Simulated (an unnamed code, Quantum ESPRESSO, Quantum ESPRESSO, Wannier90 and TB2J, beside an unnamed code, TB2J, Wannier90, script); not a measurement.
# TB2J couplings of MnPd against the force theorem without a model

How far can couplings from a Wannier model of MnPd be trusted?

Main program and level: Quantum ESPRESSO, Wannier90 and TB2J, beside the unnamed code; PBE, plane waves, collinear spins.

This account leaves out most program logs.

In doubt: a PseudoDojo file used here is known to give poor structures and forces (steps 2, 3, 4, 5, 6, 7), which bears on pressures, cells, forces and phonons.

### Step 1. Starting point

It takes space group P4/mmm (No. 123, tetragonal). The conventional cell has a = 2.877 Å, b = 2.877 Å, c = 3.585 Å, α = 90.00°, β = 90.00°, γ = 90.00°. Nearest to Mn lie 8 Pd at 2.71 Å and 4 Mn at 2.88 Å. Nearest to Pd lie 8 Mn at 2.71 Å and 4 Pd at 2.88 Å. Farther neighbours are not listed.

The cell is taken from the Crystallography Open Database. 

### Step 2. Collinear state

Isotropic couplings come from the two spin channels of a collinear state, so this run has no spin–orbit coupling. It also sets the energy scale for the windows.

Starting order: parallel moments.

Input file scf.in:

```
&control
  calculation = 'scf', prefix = 'w', outdir = './tmp', pseudo_dir = './pseudo'
/
&system
  ibrav = 0, nat = 2, ntyp = 2
  ecutwfc = 82
  occupations = 'smearing', smearing = 'fd', degauss = 0.003675
  nbnd = 29
  nspin = 2
  starting_magnetization(1) = 0.350
/
&electrons
  conv_thr = 1e-09, mixing_beta = 0.4, mixing_mode = 'plain', electron_maxstep = 100
/
CELL_PARAMETERS angstrom
 2.87700000 0.00000000 0.00000000
 0.00000000 2.87700000 0.00000000
 0.00000000 0.00000000 3.58500000
ATOMIC_SPECIES
 Mn 1.0 Mn.upf
 Pd 1.0 Pd.upf
ATOMIC_POSITIONS crystal
 Mn 0.00000000 0.00000000 0.00000000
 Pd 0.50000000 0.50000000 0.50000000
K_POINTS automatic
 7 7 6 0 0 0
```

The run is started by

```
$ OMP_NUM_THREADS=1 mpirun -n 2 pw.x -nk 2 -in scf.in > scf.out
```

The job ended (2 MPI ranks of Arm Neoverse V2, shared host).

This step gave:

* Fermi energy: 17.49 eV
* magnetization: 4.39 μB
* absolute magnetization: 4.5 μB

Spin moment in the sphere by atom:

```csv
atom,spin moment in the sphere (μB)
Mn1,3.94
Pd2,0.35
```

The run ends ferromagnetic, in the typed pattern.

### Step 3. Non-self-consistent run

This interface needs every point of a uniform mesh, without symmetry, and many empty states for the outer window.

Input file nscf.in:

```
&control
  calculation = 'nscf', prefix = 'w', outdir = './tmp', pseudo_dir = './pseudo', verbosity = 'low'
/
&system
  ibrav = 0, nat = 2, ntyp = 2
  ecutwfc = 82
  occupations = 'smearing', smearing = 'fd', degauss = 0.003675
  nbnd = 46
  nspin = 2
  starting_magnetization(1) = 0.350
  nosym = .true., noinv = .true.
/
&electrons
  conv_thr = 1e-09, mixing_beta = 0.4, mixing_mode = 'plain', electron_maxstep = 100, diago_full_acc = .true.
/
CELL_PARAMETERS angstrom
 2.87700000 0.00000000 0.00000000
 0.00000000 2.87700000 0.00000000
 0.00000000 0.00000000 3.58500000
ATOMIC_SPECIES
 Mn 1.0 Mn.upf
 Pd 1.0 Pd.upf
ATOMIC_POSITIONS crystal
 Mn 0.00000000 0.00000000 0.00000000
 Pd 0.50000000 0.50000000 0.50000000
K_POINTS crystal
100
 0.0000000000 0.0000000000 0.0000000000 0.01000000
 0.0000000000 0.0000000000 0.2500000000 0.01000000
 0.0000000000 0.0000000000 0.5000000000 0.01000000
 ... (the rest of the uniform mesh)
```

The run is started by

```
$ OMP_NUM_THREADS=1 mpirun -n 2 pw.x -nk 2 -in nscf.in > nscf.out
```

### Step 4. The interface to Wannier90, spin up

Overlaps and projections are written for Wannier90; the same call with spin_component = 'down' serves the other channel.

Input file pw2wan.in:

```
&inputpp
  outdir = './tmp', prefix = 'w', seedname = 'w_up'
  write_mmn = .true., write_amn = .true., spin_component = 'up'
/
```

The run is started by

```
$ OMP_NUM_THREADS=1 mpirun -n 2 pw2wannier90.x -in pw2wan.in > pw2wannier90_up.out
```

### Step 5. Wannier90, spin up

The subspace is chosen for smoothness across the zone with the frozen states kept; with no localisation steps the functions are the projections of the trial orbitals on that subspace.

Input file w_up.win:

```
num_wann = 18
num_bands = 38
exclude_bands = 1-8
dis_win_max = 61.99
dis_froz_max = 20.49
dis_num_iter = 200
dis_conv_tol = 1e-7
dis_mix_ratio = 0.8
num_iter = 0
conv_tol = 1e-6
conv_window = 4
num_print_cycles = 50
guiding_centres = true
write_hr = true
write_xyz = true
begin projections
f=0.000000,0.000000,0.000000:s;p;d
f=0.500000,0.500000,0.500000:s;p;d
end projections
begin unit_cell_cart
ang
 2.87700000 0.00000000 0.00000000
 0.00000000 2.87700000 0.00000000
 0.00000000 0.00000000 3.58500000
end unit_cell_cart
begin atoms_frac
Mn 0.00000000 0.00000000 0.00000000
Pd 0.50000000 0.50000000 0.50000000
end atoms_frac
mp_grid = 5 5 4
begin kpoints
 0.0000000000 0.0000000000 0.0000000000
 0.0000000000 0.0000000000 0.2500000000
 0.0000000000 0.0000000000 0.5000000000
 ... (the rest of the uniform mesh)
end kpoints
```

The run is started by

```
$ OMP_NUM_THREADS=1 mpirun -n 2 wannier90.x w_up > wannier90_up.out
```

This step gave:

* gauge-invariant spread: 11.76 Å²
* diagonal spread: 0 Å²
* off-diagonal spread: 8.912 Å²
* total spread: 20.67 Å²

Interpolated by postw90 (geninterp) along a path through the zone, the model misses the run's bands near the Fermi energy by 21 meV r.m.s. (106 meV at most).

### Step 6. Wannier90, spin down

w_dn.win is the same file as w_up.win; the overlaps are those of the other spin channel.

The run is started by

```
$ OMP_NUM_THREADS=1 mpirun -n 2 wannier90.x w_dn > wannier90_dn.out
```

This step gave:

```
gauge-invariant spread : 12.09 Å²
diagonal spread        : 0 Å²
off-diagonal spread    : 9.221 Å²
total spread           : 21.31 Å²
```

Interpolated by postw90 (geninterp) along a path through the zone, the model misses the run's bands near the Fermi energy by 21 meV r.m.s. (82 meV at most).

### Step 7. Couplings by TB2J, mesh 9×9×7

TB2J builds Green's functions from the two spin models and rotates the on-site exchange splitting of each magnetic atom.

The run is started by

```
$ OMP_NUM_THREADS=1 wann2J.py --posfile POSCAR --efermi 17.4947 --kmesh 9 9 7 --elements Mn --prefix_up w_up --prefix_down w_dn --emin -9.2 --nz 60 --rcut 8 --np 1 --output_path TB2J_results > tb2j.out
```

exchange.out, its first lines:

```text
==========================================================================================
Information:
Exchange parameters generated by TB2J 0.9.22
 Input from collinear Wannier90 data.
 Tight binding data from ./.
 Prefix of wannier function files:w_up and w_dn.
Warning: Please check if the noise level of Wannier function Hamiltonian to make sure it is much smaller than the exchange values.

Wannier90 WS interpolation: global ndegen Wigner-Seitz weights (scheme 1).

==========================================================================================
Cell (Angstrom):
2.87700000  0.00000000  0.00000000
0.00000000  2.87700000  0.00000000
0.00000000  0.00000000  3.58500000

==========================================================================================
Atoms:
(Note: charge and magmoms only count the wannier functions.)
Atom number        x             y             z       w_charge  w_magmom
Mn1             0.00000000    0.00000000    0.00000000    6.7514    4.1541
Pd1             1.43850000    1.43850000    1.79250000   10.2702    0.2751
Total                                                    17.0216    4.4292

==========================================================================================
Orbitals used in decomposition:
The name of the orbitals for the decomposition:
Mn1 : ['orb_1', 'orb_2', 'orb_3', 'orb_4', 'orb_5', 'orb_6', 'orb_7', 'orb_8', 'orb_9']

==========================================================================================
Exchange:
    i      j          R        J_iso(meV)          vector          distance(A)
----------------------------------------------------------------------------------------
   Mn1   Mn1   ( -1,   0,   0) -35.9017   (-2.877,  0.000,  0.000)  2.877
J_iso: -35.9017
Combined J tensor (meV) [J = Jiso*I + DMI_antisymmetric + Jani_symmetric]:
[[-35.902   0.      0.   ]
 [  0.    -35.902   0.   ]
 [  0.      0.    -35.902]]
----------------------------------------------------------------------------------------
   Mn1   Mn1   (  0,  -1,   0) -35.9017   ( 0.000, -2.877,  0.000)  2.877
J_iso: -35.9017
Combined J tensor (meV) [J = Jiso*I + DMI_antisymmetric + Jani_symmetric]:
[[-35.902   0.      0.   ]
 [  0.    -35.902   0.   ]
 [  0.      0.    -35.902]]
----------------------------------------------------------------------------------------
   Mn1   Mn1   (  0,   1,   0) -35.9017   ( 0.000,  2.877,  0.000)  2.877
J_iso: -35.9017
Combined J tensor (meV) [J = Jiso*I + DMI_antisymmetric + Jani_symmetric]:
[[-35.902   0.      0.   ]
 [  0.    -35.902   0.   ]
 [  0.      0.    -35.902]]
----------------------------------------------------------------------------------------
   Mn1   Mn1   (  1,   0,   0) -35.9017   ( 2.877,  0.000,  0.000)  2.877
J_iso: -35.9017
Combined J tensor (meV) [J = Jiso*I + DMI_antisymmetric + Jani_symmetric]:
[[-35.902   0.      0.   ]
 [  0.    -35.902   0.   ]
 [  0.      0.    -35.902]]
```

### Step 8. The force theorem without a model

The same theorem can be summed over the plane-wave states with the whole exchange field, which needs no model and serves as the reference.

Input file input.yaml:

```yaml
crystal:
  lattice:
    - [2.877, 0.0, 0.0]
    - [0.0, 2.877, 0.0]
    - [0.0, 0.0, 3.585]
  atoms:
    - { symbol: Mn, position: [0.0, 0.0, 0.0], spin: 3.5 }
    - { symbol: Pd, position: [0.5, 0.5, 0.5] }
magnetization:
  spin_polarized: true
kpoints:
  mp_grid: { grid: [7, 7, 6] }
scf:
  occupations: { method: fermi_dirac, width: 0.1 }
  max_iter: 120
hamiltonian:
  xc: pbe
output:
  eigenstates:
    nscf_kmesh: { grid: [9, 9, 7] }
    top_band: c49
    exchange_couplings: { magnetic: [{ species: Mn }], moments: rigid }
```

The run is started by

```
$ dft run input.yaml --threads 2 --pin off --max-ram 5120MiB --backend cpu --events-out ev --progress --plain --runs-dir out
```

Run time: 10 s. Hardware: 2 threads; peak memory 0.38 GiB; 20 s of CPU time.

Both sets by shell (meV; means, or a range where the pairs of a shell differ clearly):

```csv
pair,distance (Å),pairs,TB2J,without a model
Mn-Mn,2.877,4,-35.9,-32.4
Mn-Mn,3.585,2,12.1,16.4
Mn-Mn,4.069,4,0.144,1.19
Mn-Mn,4.597,8,-3.21,-2.77
Mn-Mn,5.423,8,-0.590,-1.36
Mn-Mn,5.754,4,1.15,1.60
Mn-Mn,6.433,8,0.108,0.114
Mn-Mn,6.779,8,-0.106,0.0388
```

### Step 9. Summary of results

```json
{
  "J of Mn-Mn at 2.877 Å, TB2J (E = −Σ J e·e, ordered pairs)": "-35.9 meV",
  "J of Mn-Mn at 2.877 Å, without a model": "-32.4 meV",
  "r.m.s. difference over the listed pairs": "14 % of the reference"
}
```

**Reading.** For the strongest shell of the reference, Mn-Mn at 2.877 Å, TB2J gives -35.9 meV and the sum without a model -32.4 meV; over all listed pairs the two differ by 14 % of the reference (r.m.s.). That is under the 25 % taken as the bar, though single shells miss by more. TB2J takes the on-site part of the exchange splitting and leaves out spin-dependent hoppings, so its couplings hang on the Wannier functions. The reference is free of that choice, but its convergence in the mesh wasn't tested. Potentials (norm-conserving and PAW), meshes and smearings (0.05 and 0.1 eV) differ too, and the largest site moments are 3.94 and 3.90 μB. Summed over the listed shells with the signs of this state, the reference couplings are negative, so they speak against it. Pd carries a moment too, and its couplings are in neither set. Both rotate rigid moments at a frozen potential, which can miss size and sign. The typed state was kept; it was not shown to be the lowest, and a real sample may order otherwise.

[Logs and program files are shortened in this print: banners, set-up blocks, solver, clock and traceback lines can be left out without a mark of their own.]

[Logs are printed without paths, hosts, clocks, repeated set-up lines and the standing remarks that a program may print on its own settings, such as how far it seeks lower states.]

[Hosts, paths, dates, database ids (printed as entryN), source tags and the programs' standing remarks are cut or masked in the printed files.]

[Where a cell is said to come from a database of computed structures, the database is the Materials Project.]

[Lattice constants of own cells that a recipe calls measured were typed without a cited source.]

[This study's Quantum ESPRESSO runs used version 7.5.]
